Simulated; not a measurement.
# BaCo2As2: Hubbard U from linear response

Wanted: U for Co in BaCo2As2 without fitting to experiment.

Program: an electronic-structure code. Level of theory: functionals named at each step; plane waves, collinear spin, no spin–orbit coupling. Results are calculated unless marked as measured.

### Step 1. The structure

Symmetry: I4/mmm, No. 139, tetragonal system. The conventional cell has a = 4.002 Å, b = 4.002 Å, c = 12.391 Å, α = 90.00°, β = 90.00°, γ = 90.00°. Nearest to Ba lie 8 As at 3.43 Å and 8 Co at 3.69 Å. Co has 4 As at 2.31 Å and 4 Co at 2.83 Å and 4 Ba at 3.69 Å nearest. As has 4 Co at 2.31 Å and 4 Ba at 3.43 Å nearest. Farther neighbours are not listed.

As a file:

```cif
data_structure
_symmetry_space_group_name_H-M 'P 1'
_symmetry_Int_Tables_number 1
_cell_length_a 6.8113
_cell_length_b 6.8113
_cell_length_c 6.8113
_cell_angle_alpha 145.832
_cell_angle_beta 145.832
_cell_angle_gamma 49.096
_cell_volume 99.23
loop_
_atom_site_label
_atom_site_type_symbol
_atom_site_fract_x
_atom_site_fract_y
_atom_site_fract_z
_atom_site_occupancy
Ba1 Ba 0.00000 0.00000 0.00000 1
Co2 Co 0.75000 0.25000 0.50000 1
Co3 Co 0.25000 0.75000 0.50000 1
As4 As 0.65708 0.65708 0.00000 1
As5 As 0.34292 0.34292 0.00000 1
```

The cell comes from a database of computed structures, and need not be the one that the compound takes in experiment.

### Step 2. The magnetic state

The response depends on the magnetic state, so a state is chosen first.

One start converged, under PBE.

File input.yaml:

```yaml
crystal:
  lattice:
    - [-2.000967843, 2.000967843, 6.195605627]
    - [2.000967843, -2.000967843, 6.195605627]
    - [2.000967843, 2.000967843, -6.195605627]
  atoms:
    - { symbol: Ba, position: [0.0, 0.0, 0.0] }
    - { symbol: Co, position: [0.75, 0.25, 0.5], spin: 2.0 }
    - { symbol: Co, position: [0.25, 0.75, 0.5], spin: 2.0 }
    - { symbol: As, position: [0.65708188, 0.65708188, 0.0] }
    - { symbol: As, position: [0.34291812, 0.34291812, 0.0] }
magnetization:
  spin_polarized: true
kpoints:
  mp_grid: { grid: [14, 14, 14] }
hamiltonian:
  xc: pbe
scf:
  occupations: { method: fermi_dirac, width: 0.09 }
output:
  eigenvalues: true
```

Run with:

```sh
$ dft run input.yaml --threads 2 --pin off --max-ram 5120MiB --backend cpu --events-out ev --progress --plain --runs-dir out
```

Numbers of over 12 decimals in the logs are rounded to 6 here.

Output:

```text
basis.fft_grid_basis auto: the FFT boxes are laid along the combinations [[1, 0, 1], [0, 1, 1], [0, 0, 1]] of the cell's own vectors, 4.002, 4.002 and 6.811 Å long. The dense box has 27×27×48 points. Along the cell's own vectors, as sized, it would have 48×48×48, 3.16 times as many. Of the 16 symmetry operations that the crystal satisfies within crystal.symmetry.tolerance (time reversal apart; of a slab, those that k [...]
Engine: dft, aarch64-unknown-linux-gnu
Pseudopotentials: kind: paw
Pseudopotential: Ba, paw, valence charge 10, recommended cutoff 420 eV (normal), Ba.paw
Pseudopotential: Co, paw, valence charge 17, recommended cutoff 420 eV (normal), Co.paw
Pseudopotential: As, paw, valence charge 15, recommended cutoff 420 eV (normal), As.paw
Functional definition: PBE
  parameter kappa = 0.804
  parameter beta = 0.066725
  exchange = pbe_x(kappa = kappa, mu = beta*pi^2/3)
  correlation = pbe_c(beta = beta)
Crystal: 5 atoms, lattice volume = 99.226 Å³
Basis set: ecut = 420 eV, 1953 PW (Γ), FFT grids on a1+a3, a2+a3, a3
Bands: 47, of which v1, the nominal top of the filled ones, is band 37 counted from 1 (36 counted from 0)
Symmetry: 16 space group operations
Space group: I4/mmm (ITA 139), of the structure as read, at distance tolerance 4.6e-5 Å
Magnetic group: BNS 139.531 (UNI 1191), of the structure as read, at distance tolerance 4.6e-5 Å
k-points: 244 of 2744
Non-local potential: Ba, projectors of the file, l = 0: 3, l = 1: 2, l = 2: 2, l = 3: 2
Non-local potential: Co, projectors of the file, l = 0: 3, l = 1: 2, l = 2: 3, l = 3: 1
[...]
SCF 1 converged in 14 iterations: F = -25917.241518 eV  dr2 = 1.21e-8
[...]
SCF converged after 14 iterations
Magnetization: 1.0377 μB (37.5189 up, 36.4811 down)
Absolute magnetization: 1.1339 μB (∫|ρ↑−ρ↓|, with the PAW one-centre terms)
Spin contamination: 0.0472 ħ² per cell (⟨S²⟩ above its minimum at these occupations)
Per-site moments (μB) at R_I (Å): [(0.010195, 1.416765), (0.508905, 0.952287), (0.508905, 0.952287), (6.674701438554589e-5, 0.952287), (6.674701438517297e-5, 0.952287)]
Free energy (F): -25917.241518 eV
Harris-Foulkes:  -25917.241518 eV  (|F-HF|=1.05e-8)
Internal energy: -25917.149499 eV  (E = F + TS)
E sigma→0 (E₀):  -25917.195509 eV
Entropy (-TS):   -0.092019 eV (-18.404 meV/atom)
Fermi energy:    12.776199 eV
--- Per-component energies (eV) ---
  E_band       = -1089.915425
  E_kinetic    = 1288.995386
  E_local      = -13907.516012  (includes V_loc(G=0)·N_el)
  E_nonlocal   = -364.716279
  E_hartree    = 6582.321768
  E_xc         = -646.284961
  E_vxc        = -707.148011  (∫ρ·V_xc dr)
  E_paw        = -11935.155413  (= ΣΔE_a)
  E_vpaw       = -564.188332  (= ΣTr[D̂ρ^β])
  E_aug_tail   = 0.000217  (compensation charges beyond the density's cutoff)
  E_ewald      = -6934.794207
  E_smearing   = -0.092019  (= −TS)
  E_closure    = -0.000000  (closes the sum)
  Σ components = -25917.241518   (vs F -25917.241518, Δ=0.00e0)
--- Band table (eV; the first three rows and the last of 488) ---
  k-point 0 ↑: bands = [... 33 lower, 11.6286, 11.9276, 11.9276, 11.9280, 13.0721, 14.9319, 14.9319, 15.5545, ... 6 higher]
  k-point 1 ↑: bands = [... 33 lower, 11.5819, 11.6942, 11.8582, 12.1349, 13.1020, 14.3839, 15.0216, 15.3635, ... 6 higher]
  k-point 2 ↑: bands = [... 33 lower, 11.5134, 11.5179, 11.6810, 12.2551, 13.1385, 13.7489, 15.0083, 15.2998, ... 6 higher]
  k-point 243 ↓: bands = [... 33 lower, 12.2878, 12.4016, 12.4016, 12.7854, 12.9376, 13.7056, 14.9192, 14.9192, ... 6 higher]
```

Run time: 2 min. Hardware: 2 threads of Arm Neoverse V1, shared host; peak memory 1.5 GiB; 4 min of CPU time.

Spin moment in the sphere by atom:

```tsv
atom	spin moment in the sphere (μB)
Ba1	0.010
Co2	0.509
Co3	0.509
As4	0.000
As5	0.000
```

### Step 3. PBE

A run without U, to see what the plain functional makes of this start.

Edit input.yaml of step 2 so:

```diff
@@ -7,4 +7,4 @@
     - { symbol: Ba, position: [0.0, 0.0, 0.0] }
-    - { symbol: Co, position: [0.75, 0.25, 0.5], spin: 2.0 }
-    - { symbol: Co, position: [0.25, 0.75, 0.5], spin: 2.0 }
+    - { symbol: Co, position: [0.75, 0.25, 0.5], spin: 0.6 }
+    - { symbol: Co, position: [0.25, 0.75, 0.5], spin: 0.6 }
     - { symbol: As, position: [0.65708188, 0.65708188, 0.0] }
@@ -18,3 +18,3 @@
 scf:
-  occupations: { method: fermi_dirac, width: 0.09 }
+  occupations: { method: fermi_dirac, width: 0.1 }
 output:
```

Output:

```text
[...]
Crystal: 5 atoms, lattice volume = 99.226 Å³
Basis set: ecut = 420 eV, 1953 PW (Γ), FFT grids on a1+a3, a2+a3, a3
Bands: 46, of which v1, the nominal top of the filled ones, is band 37 counted from 1 (36 counted from 0)
Symmetry: 16 space group operations
[...]
k-points: 244 of 2744
[...]
Starting moments: Σ|m| = 1.2 μB on 2 of 5 sites
[...]
SCF iter   1: F=—  HF=-25915.738468 eV  |F-HF|=—  |Δ(HF+E_count)|=         —  Δρ=3.96e-2 (↑3.96e-2 ↓2.34e-2)  dr2=6.71e0  dr2_m=2.59e-1  M=0.576 μB ∫|m|=0.676 μB  β_m=0.30  ethr=3.10e-3  ⟨swp⟩=9.2  Hψ=108741  notcnv=0  defer=120
[...]
SCF iter  14: F=-25917.252456 eV  HF=-25917.252456 eV  |F-HF|=2.92e-9  |Δ(HF+E_count)|=   1.00e-9  Δρ=9.26e-7 (↑9.26e-7 ↓9.16e-7)  dr2=3.03e-9  dr2_m=5.32e-13  M=1.011 μB ∫|m|=1.104 μB  ethr=9.73e-12  ⟨swp⟩=9.8  Hψ=90505  notcnv=0
SCF 1 converged in 14 iterations: F = -25917.252456 eV  dr2 = 3.03e-9
[...]
the search or the solves at the SCF's close seem to have found levels that the self-consistency loop had missed (the run counts 3). By its estimate they hold under 1e-12 electrons; where the run keeps them, the occupations were computed again with them
SCF converged after 14 iterations
Magnetization: 1.0107 μB (37.5054 up, 36.4946 down)
Absolute magnetization: 1.1045 μB (∫|ρ↑−ρ↓|, with the PAW one-centre terms)
[...]
Per-site moments (μB) at R_I (Å): [(0.00959818, 1.416765), (0.496261, 0.952287), (0.496261, 0.952287), (0.00013928, 0.952287), (0.00013928, 0.952287)]
Free energy (F): -25917.252456 eV
[...]
Internal energy: -25917.135817 eV  (E = F + TS)
E sigma→0 (E₀):  -25917.194137 eV
Entropy (-TS):   -0.116640 eV (-23.328 meV/atom)
Fermi energy:    12.774136 eV
[...]
--- Band table (eV; the first three rows and the last of 488) ---
  k-point 0 ↑: bands = [... 33 lower, 11.6313, 11.9298, 11.9298, 11.9388, 13.0748, 14.9334, 14.9334, 15.5551, ... 5 higher]
  k-point 1 ↑: bands = [... 33 lower, 11.5846, 11.7001, 11.8603, 12.1419, 13.1045, 14.3857, 15.0232, 15.3643, ... 5 higher]
  k-point 2 ↑: bands = [... 33 lower, 11.5185, 11.5210, 11.6831, 12.2624, 13.1408, 13.7512, 15.0092, 15.3016, ... 5 higher]
  k-point 243 ↓: bands = [... 33 lower, 12.2871, 12.3956, 12.3956, 12.7795, 12.9237, 13.7026, 14.9155, 14.9155, ... 5 higher]
```

Elapsed: 2.1 min, on 2 threads; peak memory 1.5 GiB; 4.1 min of CPU time.

Read from the output:

- magnetization: 1.011 μB
- final state: ferromagnetic
- largest moment: 0.496 μB

### Step 4. PBE, one cell

The cheapest recipe shifts the site in the one cell.

Edit input.yaml of step 3 so:

```diff
@@ -14,5 +14,6 @@
 kpoints:
-  mp_grid: { grid: [14, 14, 14] }
+  mp_grid: { grid: [10, 10, 10] }
 hamiltonian:
   xc: pbe
+  hubbard: { sites: [{ species: Co, l: d, u_eff: linear-response }] }
 scf:
```

Output:

```text
[...]
Ba: projections on atomic orbitals take those of the free atom [Kr 4d10] 5s2 5p6 6s2, of charge +0.00 (hamiltonian.pseudopotentials.projection_atoms); the dataset's partial waves leave at most 9.7e-6 of an orbital's norm unspanned inside its sphere
Co: projections on atomic orbitals take those of the free atom [Ne] 3s2 3p6 3d7 4s2, of charge +0.00 (hamiltonian.pseudopotentials.projection_atoms); the dataset's partial waves leave at most 1.4e-6 of an orbital's norm unspanned inside its sphere
As: projections on atomic orbitals take those of the free atom [Ar] 3d10 4s2 4p3, of charge +0.00 (hamiltonian.pseudopotentials.projection_atoms); the dataset's partial waves leave at most 1.7e-6 of an orbital's norm unspanned inside its sphere
[...]
davidson cushion auto → off  (block headroom 8 ≥ Hubbard manifold empty extent 3; pin scf.eigensolver.cushion to override)
LR-U cycle 1: input U_eff = [0.000, 0.000] eV
Crystal: 5 atoms, lattice volume = 99.226 Å³
Basis set: ecut = 420 eV, 1953 PW (Γ), FFT grids on a1+a3, a2+a3, a3
Bands: 46, of which v1, the nominal top of the filled ones, is band 37 counted from 1 (36 counted from 0)
Symmetry: 16 space group operations
[...]
k-points: 102 of 1000
[...]
Starting moments: Σ|m| = 1.2 μB on 2 of 5 sites
[...]
iter 1 solved again at ethr=2.38e-2 eV; its pass at ethr=1.00e-1 eV (dr2=1.76e1 eV) is discarded
[...]
SCF iter  11: F=—  HF=-25917.249521 eV  |F-HF|=—  |Δ(HF+E_count)|=   9.49e-4  Δρ=5.70e-4 (↑4.34e-4 ↓5.70e-4)  dr2=2.26e-5  dr2_m=2.26e-4  M=0.922 μB ∫|m|=0.998 μB  β_m=0.30  ethr=9.68e-8  ⟨swp⟩=4.0  Hψ=23536  notcnv=0  defer=4
[...]
spin-set hold released at iteration 11 (site moments contracting): the magnetisation degrees of freedom join the quasi-Newton model from the next iteration; the mixer history was flushed
SCF iter  12: F=—  HF=-25917.250378 eV  |F-HF|=—  |Δ(HF+E_count)|=   8.57e-4  Δρ=7.86e-4 (↑6.79e-4 ↓7.86e-4)  dr2=1.73e-5  dr2_m=4.84e-4  M=0.931 μB ∫|m|=1.008 μB  β_m=0.55  ethr=3.06e-8  ⟨swp⟩=4.3  Hψ=25035  notcnv=0  defer=2
[...]
SCF iter  25: F=-25917.252354 eV  HF=-25917.252354 eV  |F-HF|=3.64e-12  |Δ(HF+E_count)|=  7.28e-12  Δρ=3.81e-8 (↑1.76e-8 ↓3.81e-8)  dr2=1.89e-12  dr2_m=1.80e-13  M=1.005 μB ∫|m|=1.099 μB  ethr=1.57e-12 (applied; sched 1.00e-12)  ⟨swp⟩=2.0  Hψ=17309  notcnv=0
SCF 1 converged in 25 iterations: F = -25917.252354 eV  dr2 = 1.89e-12
[...]
Symmetry: 8 space group operations
k-points: 102 of 1000 (time reversal used)
[...]
Starting moments: Σ|m| = 1.2 μB on 2 of 5 sites; this step starts from the density that it was given
[...]
eigensolver tolerance schedule calibrated: the retry pair's looser diagonalisation under-reported the residual by θ = 0.55 (0.25/decade); ethr = c·dr2/N_el runs at the constant in force after the calibration composes with the one it found (an armed cap, an earlier calibration), c = 1.6e-2
[...]
SCF 2 converged in 17 iterations: F = -25917.152005 eV  dr2 = 3.29e-13
LR-U cycle 1: largest |computed − input| of the U and V asked for = 6.8138 eV
LR-U result after 1 cycle(s), on one cell, whose images are shifted too, at d_alpha = 0.0125 eV:
  orbit [1, 2]: n₀ = 8.0286, χ₀ = -0.9025 eV⁻¹, χ = -0.1257 eV⁻¹, U = 6.814 eV (written back: yes)
Signs of the perturbation — each orbit's converged response is one sign's alone; on orbit [1, 2], the minus sign is not solved: the plus sign's trace and free energy read its response alike
[...]
SCF 3 converged in 40 iterations: F = -25908.580274 eV  dr2 = 7.44e-10
[...]
Symmetry: 4 space group operations
k-points: 282 of 1000
[...]
SCF 4 converged in 2 iterations: F = -25908.580274 eV  dr2 = 1.44e-8
[...]
SCF 5 converged in 7 iterations: F = -25909.949944 eV  dr2 = 2.24e-8
[...]
SCF 6 converged in 2 iterations: F = -25909.949944 eV  dr2 = 8.22e-9
[...]
Symmetry: 2 space group operations
k-points: 282 of 1000 (time reversal used)
[...]
SCF 7 converged in 2 iterations: F = -25909.949944 eV  dr2 = 6.28e-8
SCF converged after 2 iterations
Magnetization: 3.5875 μB (38.7937 up, 35.2063 down)
Absolute magnetization: 4.0177 μB (∫|ρ↑−ρ↓|, with the PAW one-centre terms)
[...]
Per-site moments (μB) at R_I (Å): [(0.00799629, 1.416765), (1.766861, 0.952287), (1.766861, 0.952287), (-0.058776, 0.952287), (-0.058776, 0.952287)]
Free energy (F): -25909.949944 eV
[...]
Internal energy: -25909.880661 eV  (E = F + TS)
E sigma→0 (E₀):  -25909.915302 eV
Entropy (-TS):   -0.069283 eV (-13.857 meV/atom)
Fermi energy:    12.612502 eV
[...]
--- Band table (eV; the first three rows and the last of 204) ---
  k-point 0 ↑: bands = [... 33 lower, 8.4272, 9.5653, 10.2238, 10.2238, 13.2364, 14.0961, 14.0961, 14.8065, ... 5 higher]
  k-point 1 ↑: bands = [... 33 lower, 8.3403, 9.6099, 10.0555, 10.1153, 12.9164, 13.2228, 14.4982, 14.5890, ... 5 higher]
  k-point 2 ↑: bands = [... 33 lower, 8.1574, 9.5232, 9.7837, 9.8379, 12.3006, 12.3833, 14.0989, 15.5528, ... 5 higher]
  k-point 101 ↓: bands = [... 33 lower, 12.0325, 12.7755, 12.7755, 13.1645, 15.0332, 15.1518, 16.8590, 16.9304, ... 5 higher]
Occupation matrices written to <dir>
```

Run time: 15 min. Hardware: 2 threads; peak memory 2.7 GiB; 29 min of CPU time.

The response of each shell:

```tsv
site	electrons	χ₀ (1/eV)	χ (1/eV)	U (eV)
Co2 and 1 alike	8.029	-0.9025	-0.1257	6.81
```

For Co2 the on-site elements alone give 1/χ₀ − 1/χ = 6.85 eV, the inverses of the full matrices 6.67 eV, and the program reports 6.81 eV, after an interpolation towards a dense mesh that it makes on unshifted meshes and on single cells of several shells. The state, moments and gap printed next belong to the closing SCF at this U.

This step gave:

```yaml
magnetization: 3.587 μB
final_state: ferromagnetic
largest_moment: 1.767 μB
```

U on Co is 6.81 eV. All images of the site are shifted together here, so the value is not converged.

The run warns that the state on which the response was measured is in doubt.

(Part 1 of 2 ends here.)

[Logs and program files are shortened in this print: banners, set-up blocks, solver, clock and traceback lines can be left out without a mark of their own.]

[Logs are printed without paths, hosts, clocks, repeated set-up lines and the standing remarks that a program may print on its own settings, such as how far it seeks lower states.]

[Hosts, paths, dates, database ids (printed as entryN), source tags and the programs' standing remarks are cut or masked in the printed files.]

[Where a cell is said to come from a database of computed structures, the database is the Materials Project.]
